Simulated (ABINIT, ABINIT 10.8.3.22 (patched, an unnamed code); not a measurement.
**KI (Pm-3m): one start, several treatments of the self-energy**

Aim: compare treatments of exchange, screening and correlation for the gap of KI (Pm-3m).

Calculated with ABINIT 10.8.3.22 (patched build); LDA and many-body steps on it, plane waves.

## 1. Set-up

It takes space group Pm-3m (No. 221, cubic). The conventional cell has a = 4.291 Å, b = 4.291 Å, c = 4.291 Å, α = 90.00°, β = 90.00°, γ = 90.00°. K has 8 I at 3.72 Å nearest. I has 8 K at 3.72 Å nearest. Farther neighbours and most contacts between anions are not listed.

The cell and positions are those that the Materials Project relaxed with its own functionals (PBE, PBE+U or r2SCAN), kept fixed. This is not the form that KI usually takes at ambient conditions. Spin-orbit coupling is left out unless a step names it.

## 2. Empty states on the mesh, 2×2×2 mesh, 148 bands

This step: ABINIT 10.8.3.22 (patched build); DFT, LDA, plane waves, norm-conserving pseudopotentials.

The sums over transitions need many empty states on a uniform mesh; this step solves for them.

File run.abi:

```
acell 3*1.0 Angstrom
rprim 
  4.291196660000 0.000000000000 0.000000000000
  0.000000000000 4.291196660000 0.000000000000
  0.000000000000 0.000000000000 4.291196660000
ntypat 2
znucl 19 53
natom 2
typat 1 2
xred 
  0.000000000000 0.000000000000 0.000000000000
  0.500000000000 0.500000000000 0.500000000000
pp_dirpath "pseudos"
pseudos "K.upf, I.upf"
ecut 32
ngkpt 2 2 2
nshiftk 1
shiftk 0 0 0
kptopt 1
chksymbreak 0
iscf -2
irdden 1
istwfk *1
nband 148
nbdbuf 12
tolwfr 1e-09
nstep 60
prtvol 0
indata_prefix "in"
outdata_prefix "out"
tmpdata_prefix "tmp"
```

The run is started by

```sh
> abinit run.abi > log
```

Numbers of over 12 decimals in the logs are rounded to 6 here.

Log:

```text
.Version 10.8.3.22 of ABINIT. v10.8.2 released Aug 2026.

 Symmetries : space group Pm -3 m (#221); Bravais cP (primitive cubic)
[... echo of the input left out ...]
== DATASET  1 ==================================================================
-   mpi_nproc: 1, omp_nthreads: -1 (-1 if OMP is not activated)

--- !DatasetInfo
iteration_state: {dtset: 1, }
dimensions: {natom: 2, nkpt: 4, mband: 148, nsppol: 1, nspinor: 1, nspden: 1, mpw: 4636, }
cutoff_energies: {ecut:  32.0, pawecutdg:  -1.0, }
[...]
2.72958    2.72958    2.72958    2.76994    2.76994    2.76994    2.77843    2.77843
   2.77843    2.81571    2.81571    2.81571    2.90011    2.90013    2.90017    2.91291
   2.92521    2.92540    2.94841    2.94898
 prteigrs : prtvol=0 or 1, do not print more k-points.

== END DATASET(S) ==============================================================
================================================================================

 -outvars: echo values of variables after computation  --------
            nband         148
             nkpt           4
          spgroup         221
 [... the other variables as echoed above ...]

 Calculation completed.
```

Run time: 68 s. Hardware: 1 MPI rank of Arm Neoverse V2, shared host; peak memory 0.12 GiB.

Numbers from this step:

* gap: 2.984 eV
* k of the valence top: 0.5, 0.5, 0
* k of the conduction bottom: 0, 0, 0
* least direct gap: 3.352 eV
* k points computed: 4
* lowest point of the top converged band, above the valence top: 69.7365 eV

On this mesh the gap is 2.984 eV.

The density comes from a self-consistent run that is not shown.

## 3. Screening, 2×2×2 mesh, 60 bands, screening to 114.3 eV

The RPA dielectric matrix is built and inverted for each q.

This step: RPA screening on LDA, plane waves, norm-conserving pseudopotentials.

run.abi, as its differences from that of step 2:

```diff
@@ -20,10 +20,11 @@
 chksymbreak 0
-iscf -2
-irdden 1
 istwfk *1
-nband 148
-nbdbuf 12
-tolwfr 1e-09
-nstep 60
-prtvol 0
+occopt 1
+irdwfk 1
+optdriver 3
+nband 60
+ecuteps 4.2
+inclvkb 2
+awtr 1
+symchi 1
 indata_prefix "in"
```

The run is started by

```sh
> abinit run.abi > log
```

Log:

```text
.Version 10.8.3.22 of ABINIT. v10.8.2 released Aug 2026.

 Symmetries : space group Pm -3 m (#221); Bravais cP (primitive cubic)
[... echo of the input left out ...]
== DATASET  1 ==================================================================
-   mpi_nproc: 1, omp_nthreads: -1 (-1 if OMP is not activated)

--- !DatasetInfo
iteration_state: {dtset: 1, }
dimensions: {natom: 2, nkpt: 4, mband: 60, nsppol: 1, nspinor: 1, nspden: 1, mpw: 4636, }
cutoff_energies: {ecut:  32.0, pawecutdg:  -1.0, }
electrons: {nelect:   1.60000000E+01, charge:   0.00000000E+00, occopt:   1.00000000E+00, tsmear:   1.00000000E-02, }

 SCREENING: Calculation of the susceptibility and dielectric matrices

 Based on a program developped by R.W. Godby, V. Olevano, G. Onida, and L. Reining.
 Incorporated in ABINIT by V. Olevano, G.-M. Rignanese, and M. Torrent.
.Using double precision arithmetic ; gwpc =  8

[... cell and pseudopotentials left out ...]
--------------------------------------------------------------------------------

 ==== K-mesh for the wavefunctions ====
 Number of points in the irreducible wedge :     4
[... list of points left out ...]
 Together with 48 symmetry operations and time-reversal symmetry
 yields     8 points in the full Brillouin Zone.

 ==== Q-mesh for the screening function ====
 Number of points in the irreducible wedge :     4
[... list of points left out ...]
 Together with 48 symmetry operations and time-reversal symmetry
 yields     8 points in the full Brillouin Zone.

 setmesh: FFT mesh size selected  =    27x   27x   27
          total number of points  =        19683

 vcoul_init : cutoff-mode = AUXILIARY_FUNCTION
 q-points for optical limit:   1
     1)      0.000010    0.000020    0.000030

- screening: taking advantage of time-reversal symmetry
- Maximum band index for partially occupied states nbvw = 8
- Remaining bands to be divided among processors   nbcw = 52
- Number of bands treated by each node ~52

 Number of electrons calculated from density =   16.0000; Expected =   16.0000
 average of density, n =  0.030005
 r_s =    1.9964
 omega_plasma =   16.7090 [eV]

 calculating chi0 at frequencies [eV] :
  1    0.000000E+00    0.000000E+00
  2    0.000000E+00    1.670897E+01

--------------------------------------------------------------------------------
  q-point number  1        q = ( 0.000000, 0.000000, 0.000000) [r.l.u.]
--------------------------------------------------------------------------------
[... chi0 elements left out ...]
 For q-point:  0.000010 0.000020 0.000030
  dielectric constant =   4.5375
  dielectric constant without local fields =   5.4722

  Average fulfillment of the sum rule on Im[epsilon] for q-point    1 :     67.13  [%]
[... wings left out ...]
  q-point number  2        q = ( 0.500000, 0.000000, 0.000000) [r.l.u.]
--------------------------------------------------------------------------------
[... chi0 elements left out ...]
  Average fulfillment of the sum rule on Im[epsilon] for q-point    2 :     76.66  [%]

 [... 2 further q-points ...]
```

The job ended after 5.8 s (1 MPI rank; peak memory 0.16 GiB).

Numbers from this step:

```
ε∞ with local fields, on this mesh, along the program's q direction : 4.537
the same without local fields                                       : 5.472
plasma frequency                                                    : 16.71 eV
plane waves in the screening matrix                                 : 203
```

Local fields lower ε∞ by 17 %. On a Γ-centred mesh this coarse the value itself is usually too large, while a short band sum pulls it down.

## 4. G0W0, Godby-Needs plasmon pole

The self-energy is evaluated for the states that the input lists, and the levels follow from it, in one-shot runs by the linearised quasiparticle equation.

This step: G0W0 on LDA, plane waves, norm-conserving pseudopotentials.

run.abi, as its differences from that of step 3:

```diff
@@ -23,8 +23,17 @@
 irdwfk 1
-optdriver 3
+optdriver 4
 nband 60
+gwcalctyp 0
+ecutsigx 32
+symsigma 1
+nkptgw 2
+kptgw 
+  0.5000000000 0.5000000000 0.0000000000
+  0.0000000000 0.0000000000 0.0000000000
+bdgw 
+  6 10
+  6 11
 ecuteps 4.2
-inclvkb 2
-awtr 1
-symchi 1
+irdscr 1
+ppmodel 1
 indata_prefix "in"
```

The run is started by

```sh
> abinit run.abi > log
```

Log:

```text
.Version 10.8.3.22 of ABINIT. v10.8.2 released Aug 2026.

 Symmetries : space group Pm -3 m (#221); Bravais cP (primitive cubic)
[... echo of the input left out ...]
== DATASET  1 ==================================================================
-   mpi_nproc: 1, omp_nthreads: -1 (-1 if OMP is not activated)

--- !DatasetInfo
iteration_state: {dtset: 1, }
dimensions: {natom: 2, nkpt: 4, mband: 60, nsppol: 1, nspinor: 1, nspden: 1, mpw: 4636, }
cutoff_energies: {ecut:  32.0, pawecutdg:  -1.0, }
electrons: {nelect:   1.60000000E+01, charge:   0.00000000E+00, occopt:   1.00000000E+00, tsmear:   1.00000000E-02, }

 SIGMA: Calculation of the GW corrections

 Based on a program developped by R.W. Godby, V. Olevano, G. Onida, and L. Reining.
 Incorporated in ABINIT by V. Olevano, G.-M. Rignanese, and M. Torrent.
.Using double precision arithmetic ; gwpc =  8

[... cell and pseudopotentials left out ...]
--------------------------------------------------------------------------------

 ==== K-mesh for the wavefunctions ====
 Number of points in the irreducible wedge :     4
[... list of points left out ...]
 Together with 48 symmetry operations and time-reversal symmetry
 yields     8 points in the full Brillouin Zone.

 ==== Q-mesh for screening function ====
 Number of points in the irreducible wedge :     4
[... list of points left out ...]
 Together with 48 symmetry operations and time-reversal symmetry
 yields     8 points in the full Brillouin Zone.

 vcoul_init : cutoff-mode = AUXILIARY_FUNCTION
 q-points for optical limit:   1
     1)      0.000010    0.000020    0.000030
 setmesh: FFT mesh size selected  =    45x   45x   45
          total number of points  =        91125

 Number of electrons calculated from density =   16.0000; Expected =   16.0000
 average of density, n =  0.030005
 r_s =    1.9964
 omega_plasma =   16.7090 [eV]

 === KS Band Gaps ===
  >>>> For spin  1
   Minimum direct gap =   3.3522 [eV], located at k-point      :   0.0000  0.0000  0.0000
   Fundamental gap    =   2.9838 [eV], Top of valence bands at :   0.5000  0.5000  0.0000
                                       Bottom of conduction at :   0.0000  0.0000  0.0000
 SIGMA fundamental parameters:
 PLASMON POLE MODEL  1
 number of plane-waves for SigmaX                 4625
 number of plane-waves for SigmaC and W            203
 number of plane-waves for wavefunctions          4625
 number of bands                                    60
 number of independent spin polarizations            1
 number of spinorial components                      1
 number of k-points in IBZ                           4
 number of q-points in IBZ                           4
 number of symmetry operations                      48
 number of k-points in BZ                            8
 number of q-points in BZ                            8
 number of frequencies for dSigma/dE                 9
 frequency step for dSigma/dE [eV]                0.25
 number of omega for Sigma on real axis              0
 max omega for Sigma on real axis  [eV]           0.00
 zcut for avoiding poles [eV]                     0.10

 EPSILON^-1 parameters (SCR file):
 dimension of the eps^-1 matrix on file            203
 dimension of the eps^-1 matrix used               203
 number of plane-waves for wavefunctions          4625
 number of bands                                    60
 number of q-points in IBZ                           4
 number of frequencies                               2
 number of real frequencies                          1
 number of imag frequencies                          1

 matrix elements of self-energy operator (all in [eV])

 Perturbative Calculation

--- !SelfEnergy_ee
iteration_state: {dtset: 1, }
kpoint     : [   0.500,    0.500,    0.000, ]
spin       : 1
KS_gap     :    3.663
QP_gap     :    5.549
Delta_QP_KS:    1.886
data: !SigmaeeData |
     Band     E0 <VxcDFT>   SigX SigC(E0)      Z dSigC/dE  Sig(E)    E-E0       E
        6  -0.429 -10.326 -13.514   1.953   0.840  -0.191 -11.363  -1.037  -1.465
        7  -0.429 -10.326 -13.514   1.953   0.840  -0.191 -11.363  -1.037  -1.465
        8   1.313 -11.349 -14.380   2.001   0.804  -0.243 -12.177  -0.828   0.485
        9   4.976  -7.412  -3.047  -3.096   0.834  -0.200  -6.354   1.058   6.034
       10   6.804  -8.569  -3.617  -3.162   0.831  -0.204  -7.082   1.487   8.290

--- !SelfEnergy_ee
iteration_state: {dtset: 1, }
kpoint     : [   0.000,    0.000,    0.000, ]
spin       : 1
KS_gap     :    3.352
QP_gap     :    5.313
Delta_QP_KS:    1.961
data: !SigmaeeData |
     Band     E0 <VxcDFT>   SigX SigC(E0)      Z dSigC/dE  Sig(E)    E-E0       E
        6   0.944 -11.106 -14.169   1.982   0.804  -0.244 -11.975  -0.869   0.075
        7   0.944 -11.106 -14.169   1.982   0.804  -0.244 -11.975  -0.869   0.075
        8   0.944 -11.106 -14.169   1.982   0.804  -0.244 -11.975  -0.869   0.075
        9   4.297  -7.545  -3.043  -3.193   0.834  -0.199  -6.453   1.092   5.389
       10   5.876  -7.801  -3.166  -3.111   0.833  -0.201  -6.532   1.269   7.145
       11   5.876  -7.801  -3.166  -3.111   0.833  -0.201  -6.532   1.269   7.145

== END DATASET(S) ==============================================================
================================================================================

 -outvars: echo values of variables after computation  --------
           etotal      0.0000000000E+00
            nband          60
             nkpt           4
          spgroup         221
 [... the other variables as echoed above ...]

 Calculation completed.
```

It took 7.5 s on 1 MPI rank; peak memory 0.18 GiB.

This step gave:

```
G0W0 gap on the points computed              : 4.904 eV
starting gap on the mesh                     : 2.984 eV
k of the valence top                         : 0.5, 0.5, 0
k of the conduction bottom                   : 0, 0, 0
Z at the valence top                         : 0.804
Z at the conduction bottom                   : 0.834
least direct G0W0 gap on the computed points : 5.314 eV
```

The gap on the mesh goes from 2.98 eV to 4.90 eV, a correction of +1.92 eV.

## 5. G0W0, Engel-Farid plasmon pole

run.abi, as its differences from that of step 4:

```diff
@@ -37,3 +37,3 @@
 irdscr 1
-ppmodel 1
+ppmodel 4
 indata_prefix "in"
```

The run is started by

```sh
> abinit run.abi > log
```

Log:

```text
.Version 10.8.3.22 of ABINIT. v10.8.2 released Aug 2026.

 Symmetries : space group Pm -3 m (#221); Bravais cP (primitive cubic)
[... echo of the input left out ...]
== DATASET  1 ==================================================================
-   mpi_nproc: 1, omp_nthreads: -1 (-1 if OMP is not activated)

--- !DatasetInfo
iteration_state: {dtset: 1, }
dimensions: {natom: 2, nkpt: 4, mband: 60, nsppol: 1, nspinor: 1, nspden: 1, mpw: 4636, }
cutoff_energies: {ecut:  32.0, pawecutdg:  -1.0, }
electrons: {nelect:   1.60000000E+01, charge:   0.00000000E+00, occopt:   1.00000000E+00, tsmear:   1.00000000E-02, }

 SIGMA: Calculation of the GW corrections

 Based on a program developped by R.W. Godby, V. Olevano, G. Onida, and L. Reining.
 Incorporated in ABINIT by V. Olevano, G.-M. Rignanese, and M. Torrent.
.Using double precision arithmetic ; gwpc =  8

[... cell and pseudopotentials left out ...]
--------------------------------------------------------------------------------

 ==== K-mesh for the wavefunctions ====
 Number of points in the irreducible wedge :     4
[... list of points left out ...]
 Together with 48 symmetry operations and time-reversal symmetry
 yields     8 points in the full Brillouin Zone.

 ==== Q-mesh for screening function ====
 Number of points in the irreducible wedge :     4
[... list of points left out ...]
 Together with 48 symmetry operations and time-reversal symmetry
 yields     8 points in the full Brillouin Zone.

 vcoul_init : cutoff-mode = AUXILIARY_FUNCTION
 q-points for optical limit:   1
     1)      0.000010    0.000020    0.000030
 setmesh: FFT mesh size selected  =    45x   45x   45
          total number of points  =        91125

 Number of electrons calculated from density =   16.0000; Expected =   16.0000
[...]
number of omega for Sigma on real axis              0
 max omega for Sigma on real axis  [eV]           0.00
 zcut for avoiding poles [eV]                     0.10

 EPSILON^-1 parameters (SCR file):
 dimension of the eps^-1 matrix on file            203
 dimension of the eps^-1 matrix used               203
 number of plane-waves for wavefunctions          4625
 number of bands                                    60
 number of q-points in IBZ                           4
 number of frequencies                               2
 number of real frequencies                          1
 number of imag frequencies                          1

 matrix elements of self-energy operator (all in [eV])

 Perturbative Calculation

--- !SelfEnergy_ee
iteration_state: {dtset: 1, }
kpoint     : [   0.500,    0.500,    0.000, ]
spin       : 1
KS_gap     :    3.663
QP_gap     :    5.557
Delta_QP_KS:    1.894
data: !SigmaeeData |
     Band     E0 <VxcDFT>   SigX SigC(E0)      Z dSigC/dE  Sig(E)    E-E0       E
        6  -0.429 -10.326 -13.514   1.844   0.797  -0.254 -11.397  -1.071  -1.500
        7  -0.429 -10.326 -13.514   1.844   0.797  -0.254 -11.397  -1.071  -1.500
        8   1.313 -11.349 -14.380   1.903   0.800  -0.250 -12.252  -0.903   0.410
[...]
--- !SelfEnergy_ee
iteration_state: {dtset: 1, }
kpoint     : [   0.000,    0.000,    0.000, ]
spin       : 1
KS_gap     :    3.352
QP_gap     :    5.314
Delta_QP_KS:    1.962
data: !SigmaeeData |
     Band     E0 <VxcDFT>   SigX SigC(E0)      Z dSigC/dE  Sig(E)    E-E0       E
[...]
10   5.876  -7.801  -3.166  -3.168   0.828  -0.208  -6.587   1.214   7.090
       11   5.876  -7.801  -3.166  -3.168   0.828  -0.208  -6.587   1.214   7.090

== END DATASET(S) ==============================================================
================================================================================

 -outvars: echo values of variables after computation  --------
           etotal      0.0000000000E+00
            nband          60
             nkpt           4
          spgroup         221
 [... the other variables as echoed above ...]

 Calculation completed.
```

Run time: 4.1 s. Hardware: 1 MPI rank; peak memory 0.18 GiB.

Numbers from this step:

```
G0W0 gap on the points computed              : 4.900 eV
starting gap on the mesh                     : 2.984 eV
k of the valence top                         : 0.5, 0.5, 0
k of the conduction bottom                   : 0, 0, 0
Z at the valence top                         : 0.8
Z at the conduction bottom                   : 0.83
least direct G0W0 gap on the computed points : 5.313 eV
```

Against G0W0 in ABINIT (2×2×2 mesh, 60 bands, screening to 114.3 eV, Godby-Needs plasmon pole), the gap moves by −0.004 eV.

## 6. G0W0, Hybertsen-Louie plasmon pole

run.abi, as its differences from that of step 5:

```diff
@@ -37,3 +37,3 @@
 irdscr 1
-ppmodel 4
+ppmodel 2
 indata_prefix "in"
```

The run is started by

```sh
> abinit run.abi > log
```

Log:

```text
.Version 10.8.3.22 of ABINIT. v10.8.2 released Aug 2026.

 Symmetries : space group Pm -3 m (#221); Bravais cP (primitive cubic)
[... echo of the input left out ...]
== DATASET  1 ==================================================================
-   mpi_nproc: 1, omp_nthreads: -1 (-1 if OMP is not activated)

--- !DatasetInfo
iteration_state: {dtset: 1, }
dimensions: {natom: 2, nkpt: 4, mband: 60, nsppol: 1, nspinor: 1, nspden: 1, mpw: 4636, }
cutoff_energies: {ecut:  32.0, pawecutdg:  -1.0, }
[...]
Band     E0 <VxcDFT>   SigX SigC(E0)      Z dSigC/dE  Sig(E)    E-E0       E
[...]
10   5.876  -7.801  -3.166  -3.369   0.856  -0.168  -6.717   1.084   6.959
       11   5.876  -7.801  -3.166  -3.369   0.856  -0.168  -6.717   1.084   6.959

== END DATASET(S) ==============================================================
================================================================================

 -outvars: echo values of variables after computation  --------
           etotal      0.0000000000E+00
            nband          60
             nkpt           4
          spgroup         221
 [... the other variables as echoed above ...]

 Calculation completed.
```

It took 7.2 s on 1 MPI rank; peak memory 0.19 GiB.

Numbers from this step:

```
G0W0 gap on the points computed              : 4.86 eV
starting gap on the mesh                     : 2.984 eV
k of the valence top                         : 0.5, 0.5, 0
k of the conduction bottom                   : 0, 0, 0
least direct G0W0 gap on the computed points : 5.273 eV
```

Against G0W0 in ABINIT (2×2×2 mesh, 60 bands, screening to 114.3 eV, Godby-Needs plasmon pole), the gap moves by −0.044 eV.

(Continued in part 2 of 2.)

[Paths, hosts, dates, memory and timing lines, banners, echoed tables and standing remarks are left out of the program output.]

[Logs are printed without paths, hosts, clocks, repeated set-up lines and the standing remarks that a program may print on its own settings, such as how far it seeks lower states.]

[Runs of the session that timed out or met a known fault of the program may be left out.]

[Hosts, paths, dates, database ids (printed as entryN), source tags and the programs' standing remarks are cut or masked in the printed files.]

[G0W0 gaps are taken among the corrected bands and points alone; a level outside them can change the order at an edge.]

[Where the unnamed code stands beside ABINIT at settings called matched, ABINIT's density can come from a denser mesh and the files from another edition; pairs whose starting gaps differed by over 0.03 eV were left out, so agreement reads better than it is.]
